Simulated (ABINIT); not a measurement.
# Be3N2 (P6_3/mmc): G0W0 with ABINIT, start to end, part 3 of 3

Aim: the G0W0 gap of Be3N2 (P6_3/mmc) on LDA, step by step.

ABINIT 10.8.3; LDA and many-body steps on it, plane waves. Known limits of the many-body steps: not at the basis limit; coarse k mesh.

So far. Step 3 (Bands along the symmetry lines): The gap is 3.291 eV, −0.161 eV from the run before at this level. Step 4 (Empty states on the mesh, 3×3×1 mesh, 125 bands): On this mesh the gap is 4.608 eV. The earlier step found 3.452 eV, so this mesh misses an edge.

## (5) Screening, 3×3×1 mesh, 115 bands, screening to 106.1 eV

The RPA dielectric matrix is built and inverted for each q.

This step: RPA screening on LDA, plane waves, norm-conserving pseudopotentials.

run.abi reads:

```
acell 3*1.0 Angstrom
rprim 
  2.841679226310 0.000000000023 0.000000000000
  -1.420839613175 2.460966399380 0.000000000000
  0.000000000000 0.000000000000 9.746841010000
ntypat 2
znucl 4 7
natom 10
typat 1 1 1 1 1 1 2 2 2 2
xred 
  0.333333333333 0.666666666667 0.078485970000
  0.666666666667 0.333333333333 0.578485970000
  0.666666666667 0.333333333333 0.921514030000
  0.333333333333 0.666666666667 0.421514030000
  0.000000000000 0.000000000000 0.250000000000
  0.000000000000 0.000000000000 0.750000000000
  0.000000000000 0.000000000000 0.000000000000
  0.000000000000 0.000000000000 0.500000000000
  0.333333333333 0.666666666667 0.250000000000
  0.666666666667 0.333333333333 0.750000000000
pp_dirpath "pseudos"
pseudos "Be.upf, N.upf"
ecut 38
ngkpt 3 3 1
nshiftk 1
shiftk 0 0 0
kptopt 1
chksymbreak 0
istwfk *1
occopt 1
irdwfk 1
optdriver 3
nband 115
ecuteps 3.9
inclvkb 2
awtr 1
symchi 1
indata_prefix "in"
outdata_prefix "out"
tmpdata_prefix "tmp"
```

Started as:

```sh
> OMP_NUM_THREADS=1 mpirun -n 8 abinit run.abi > log
```

Numbers of over 12 decimals in the logs are rounded to 6 here.

Output:

```text
.Version 10.8.3 of ABINIT. v10.8.2 released Aug 2026.

 Symmetries : space group P6_3/m m c (#194); Bravais hP (primitive hexag.)
[... echo of the input left out ...]
== DATASET  1 ==================================================================
-   mpi_nproc: 8, omp_nthreads: 1 (-1 if OMP is not activated)

--- !DatasetInfo
iteration_state: {dtset: 1, }
dimensions: {natom: 10, nkpt: 3, mband: 115, nsppol: 1, nspinor: 1, nspden: 1, mpw: 5169, }
cutoff_energies: {ecut:  38.0, pawecutdg:  -1.0, }
electrons: {nelect:   4.40000000E+01, charge:   0.00000000E+00, occopt:   1.00000000E+00, tsmear:   1.00000000E-02, }

 SCREENING: Calculation of the susceptibility and dielectric matrices

 Based on a program developped by R.W. Godby, V. Olevano, G. Onida, and L. Reining.
 Incorporated in ABINIT by V. Olevano, G.-M. Rignanese, and M. Torrent.
.Using double precision arithmetic ; gwpc =  8

[... cell and pseudopotentials left out ...]
--------------------------------------------------------------------------------

 ==== K-mesh for the wavefunctions ====
 Number of points in the irreducible wedge :     3
[... list of points left out ...]
 Together with 24 symmetry operations and time-reversal symmetry
 yields     9 points in the full Brillouin Zone.

 ==== Q-mesh for the screening function ====
 Number of points in the irreducible wedge :     3
[... list of points left out ...]
 Together with 24 symmetry operations and time-reversal symmetry
 yields     9 points in the full Brillouin Zone.

 setmesh: FFT mesh size selected  =    18x   18x   72
          total number of points  =        23328

 vcoul_init : cutoff-mode = AUXILIARY_FUNCTION
 q-points for optical limit:   1
     1)      0.000010    0.000020    0.000030

- screening: taking advantage of time-reversal symmetry
- Maximum band index for partially occupied states nbvw = 22
- Remaining bands to be divided among processors   nbcw = 93
- Number of bands treated by each node ~11

 Number of electrons calculated from density =   44.0000; Expected =   44.0000
 average of density, n =  0.095656
 r_s =    1.3564
 omega_plasma =   29.8340 [eV]

 calculating chi0 at frequencies [eV] :
  1    0.000000E+00    0.000000E+00
  2    0.000000E+00    2.983399E+01

--------------------------------------------------------------------------------
  q-point number  1        q = ( 0.000000, 0.000000, 0.000000) [r.l.u.]
--------------------------------------------------------------------------------
[... chi0 elements left out ...]
 For q-point:  0.000010 0.000020 0.000030
  dielectric constant =   5.0664
  dielectric constant without local fields =   5.4850

  Average fulfillment of the sum rule on Im[epsilon] for q-point    1 :     69.48  [%]
[... wings left out ...]
  q-point number  2        q = ( 0.333333, 0.000000, 0.000000) [r.l.u.]
--------------------------------------------------------------------------------
[... chi0 elements left out ...]
  Average fulfillment of the sum rule on Im[epsilon] for q-point    2 :     66.96  [%]

 [... 1 further q-points ...]
```

Wall time 5.8 s (8 MPI ranks of INTEL XEON PLATINUM 8581C at 2.10GHz (Emerald Rapids), shared host); peak memory 1 GiB.

This step gave:

| Property | Result |
| --- | --- |
| ε∞ with local fields, on this mesh, along the program's q direction | 5.066 |
| the same without local fields | 5.485 |
| plasma frequency | 29.83 eV |
| plane waves in the screening matrix | 191 |

Local fields lower ε∞ by 8 %. On a Γ-centred mesh this coarse the value itself is usually too large, while a short band sum pulls it down.

## (6) Self-energy, 3×3×1 mesh, 115 bands, screening to 106.1 eV

The self-energy is evaluated for the states that the input lists, and the levels follow from it, in one-shot runs by the linearised quasiparticle equation.

This step: G0W0 on LDA, plane waves, norm-conserving pseudopotentials.

run.abi: that of step 5 with these lines changed.

```diff
@@ -31,8 +31,17 @@
 irdwfk 1
-optdriver 3
+optdriver 4
 nband 115
+gwcalctyp 0
+ecutsigx 38
+symsigma 1
+nkptgw 2
+kptgw 
+  0.0000000000 0.0000000000 0.0000000000
+  0.3333333333 0.0000000000 0.0000000000
+bdgw 
+  21 24
+  21 24
 ecuteps 3.9
-inclvkb 2
-awtr 1
-symchi 1
+irdscr 1
+ppmodel 1
 indata_prefix "in"
```

Output:

```text
.Version 10.8.3 of ABINIT. v10.8.2 released Aug 2026.

 Symmetries : space group P6_3/m m c (#194); Bravais hP (primitive hexag.)
[... echo of the input left out ...]
== DATASET  1 ==================================================================
-   mpi_nproc: 8, omp_nthreads: 1 (-1 if OMP is not activated)

--- !DatasetInfo
iteration_state: {dtset: 1, }
dimensions: {natom: 10, nkpt: 3, mband: 115, nsppol: 1, nspinor: 1, nspden: 1, mpw: 5169, }
cutoff_energies: {ecut:  38.0, pawecutdg:  -1.0, }
electrons: {nelect:   4.40000000E+01, charge:   0.00000000E+00, occopt:   1.00000000E+00, tsmear:   1.00000000E-02, }

 SIGMA: Calculation of the GW corrections

 Based on a program developped by R.W. Godby, V. Olevano, G. Onida, and L. Reining.
 Incorporated in ABINIT by V. Olevano, G.-M. Rignanese, and M. Torrent.
.Using double precision arithmetic ; gwpc =  8

[... cell and pseudopotentials left out ...]
--------------------------------------------------------------------------------

 ==== K-mesh for the wavefunctions ====
 Number of points in the irreducible wedge :     3
[... list of points left out ...]
 Together with 24 symmetry operations and time-reversal symmetry
 yields     9 points in the full Brillouin Zone.

 ==== Q-mesh for screening function ====
 Number of points in the irreducible wedge :     3
[... list of points left out ...]
 Together with 24 symmetry operations and time-reversal symmetry
 yields     9 points in the full Brillouin Zone.

 vcoul_init : cutoff-mode = AUXILIARY_FUNCTION
 q-points for optical limit:   1
     1)      0.000010    0.000020    0.000030
 setmesh: FFT mesh size selected  =    25x   25x  108
          total number of points  =        67500

 Number of electrons calculated from density =   44.0000; Expected =   44.0000
 average of density, n =  0.095656
 r_s =    1.3564
 omega_plasma =   29.8340 [eV]

 === KS Band Gaps ===
  >>>> For spin  1
   Minimum direct gap =   5.6865 [eV], located at k-point      :   0.3333  0.0000  0.0000
   Fundamental gap    =   4.6081 [eV], Top of valence bands at :   0.0000  0.0000  0.0000
                                       Bottom of conduction at :   0.3333  0.0000  0.0000
 SIGMA fundamental parameters:
 PLASMON POLE MODEL  1
 number of plane-waves for SigmaX                 5169
 number of plane-waves for SigmaC and W            191
 number of plane-waves for wavefunctions          5169
 number of bands                                   115
 number of independent spin polarizations            1
 number of spinorial components                      1
 number of k-points in IBZ                           3
 number of q-points in IBZ                           3
 number of symmetry operations                      24
 number of k-points in BZ                            9
 number of q-points in BZ                            9
 number of frequencies for dSigma/dE                 9
 frequency step for dSigma/dE [eV]                0.25
 number of omega for Sigma on real axis              0
 max omega for Sigma on real axis  [eV]           0.00
 zcut for avoiding poles [eV]                     0.10

 EPSILON^-1 parameters (SCR file):
 dimension of the eps^-1 matrix on file            191
 dimension of the eps^-1 matrix used               191
 number of plane-waves for wavefunctions          5169
 number of bands                                   115
 number of q-points in IBZ                           3
 number of frequencies                               2
 number of real frequencies                          1
 number of imag frequencies                          1

 matrix elements of self-energy operator (all in [eV])

 Perturbative Calculation

--- !SelfEnergy_ee
iteration_state: {dtset: 1, }
kpoint     : [   0.000,    0.000,    0.000, ]
spin       : 1
KS_gap     :    6.249
QP_gap     :    7.810
Delta_QP_KS:    1.560
data: !SigmaeeData |
     Band     E0 <VxcDFT>   SigX SigC(E0)      Z dSigC/dE  Sig(E)    E-E0       E
       21   5.898 -17.644 -21.926   3.762   0.808  -0.238 -18.064  -0.421   5.478
       22   5.898 -17.644 -21.926   3.762   0.808  -0.238 -18.064  -0.421   5.478
       23  12.147 -13.850  -7.994  -4.472   0.823  -0.214 -12.710   1.140  13.287
       24  13.083 -14.241  -7.750  -4.799   0.820  -0.220 -12.853   1.387  14.470

--- !SelfEnergy_ee
iteration_state: {dtset: 1, }
kpoint     : [   0.333,    0.000,    0.000, ]
spin       : 1
KS_gap     :    5.686
QP_gap     :    7.366
Delta_QP_KS:    1.680
data: !SigmaeeData |
     Band     E0 <VxcDFT>   SigX SigC(E0)      Z dSigC/dE  Sig(E)    E-E0       E
       21   4.571 -16.549 -20.602   3.483   0.806  -0.241 -17.008  -0.459   4.112
       22   4.820 -17.033 -21.525   3.846   0.806  -0.241 -17.553  -0.520   4.299
       23  10.506 -12.122  -6.619  -4.119   0.838  -0.194 -10.962   1.159  11.666
       24  11.848 -12.247  -6.507  -4.273   0.837  -0.195 -11.020   1.227  13.075

== END DATASET(S) ==============================================================
================================================================================

 -outvars: echo values of variables after computation  --------
           etotal      0.0000000000E+00
            nband         115
             nkpt           3
          spgroup         194
 [... the other variables as echoed above ...]

 Calculation completed.
```

The job ended after 3.6 s (8 MPI ranks; peak memory 0.98 GiB; 27 s of CPU time).

This step gave:

- G0W0 gap on the points computed: 6.188 eV
- starting gap on the mesh: 4.608 eV
- k of the valence top: 0, 0, 0
- k of the conduction bottom: 0.3333, 0, 0
- Z at the valence top: 0.808
- Z at the conduction bottom: 0.838
- least direct G0W0 gap on the computed points: 7.367 eV

The gap on the mesh goes from 4.61 eV to 6.19 eV, a correction of +1.58 eV. The start differs from the 3.45 eV found before because the two sample other k points.

Limits: finite bands, cutoff and mesh; coarse k mesh. v1 is the top filled band, c1 the lowest empty one. The levels before and after the correction (eV, zero at the valence-band top of each column):

```csv
,conduction bottom,valence top
Kohn-Sham,4.61,0.00
G0W0,6.19,0.00
```

```csv
,level,energy (eV)
Kohn-Sham,Γ v2-v1,0.000
Kohn-Sham,Γ c1,6.249
Kohn-Sham,Γ c2,7.185
Kohn-Sham,(0.333 0 0) v2,-1.327
Kohn-Sham,(0.333 0 0) v1,-1.078
Kohn-Sham,(0.333 0 0) c1,4.608
Kohn-Sham,(0.333 0 0) c2,5.950
G0W0,Γ v2-v1,0.000
G0W0,Γ c1,7.809
G0W0,Γ c2,8.992
G0W0,(0.333 0 0) v2,-1.366
G0W0,(0.333 0 0) v1,-1.179
G0W0,(0.333 0 0) c1,6.188
G0W0,(0.333 0 0) c2,7.597
```

## (7) Where the time went

Times are wall times on the hardware named with each run, good to a factor of about two.

```csv
step,time,share,memory (GiB)
ground state,18 s,30 %,0.74
bands along the symmetry lines,13 s,21 %,0.7
empty states on the mesh,19 s,32 %,0.29
screening,5.8 s,10 %,1
self-energy,3.6 s,6 %,0.98
```

## (8) What came out

```yaml
lda_gap: 3.29 eV, indirect
g0w0_gap_on_the_mesh: 6.19 eV
g0w0_gap_over_the_zone_rigid_shift: 4.87 eV
gw_settings: 3×3×1 mesh, 115 bands, screening to 106.1 eV, Godby-Needs plasmon pole
known_limits: not at the basis limit; coarse k mesh
```

In words: G0W0 moves the gap on the mesh from 4.61 eV to 6.19 eV (+1.58 eV), with Z of 0.81 and 0.84 at the edges. The mesh misses the band edges by 1.32 eV in all; a rigid shift gives 4.87 eV for the zone. Local fields lower the RPA ε∞ on this mesh from 5.49 to 5.07; a Γ-centred mesh this coarse tends to raise both, most where the direct gap is narrow, while a short band sum lowers them. Only 2 of the mesh's irreducible points were corrected, so a valley elsewhere could overtake. Bands and cutoff are finite, so the gap is not at the basis limit. The miss can reach some tenths of an eV and take either sign; the mesh is an error of its own. In the G0W0 run levels were corrected at 2 k points alone, so a gap called «on the mesh» is the least over those, and an edge elsewhere would be missed. A denser mesh or path gives a starting gap of 3.29 eV: the GW mesh misses a band edge, so its gaps are not the fundamental one. The 3×3×1 mesh is coarse for this cell, which bears on the long-range parts of exchange and screening.

[Paths, hosts, dates, memory and timing lines, banners, echoed tables and standing remarks are left out of the program output.]

[Logs are printed without paths, hosts, clocks, repeated set-up lines and the standing remarks that a program may print on its own settings, such as how far it seeks lower states.]

[Runs of the session that timed out or met a known fault of the program may be left out.]

[Hosts, paths, dates, database ids (printed as entryN), source tags and the programs' standing remarks are cut or masked in the printed files.]

[G0W0 gaps are taken among the corrected bands and points alone; a level outside them can change the order at an edge.]

[Where the unnamed code stands beside ABINIT at settings called matched, ABINIT's density can come from a denser mesh and the files from another edition; pairs whose starting gaps differed by over 0.03 eV were left out, so agreement reads better than it is.]
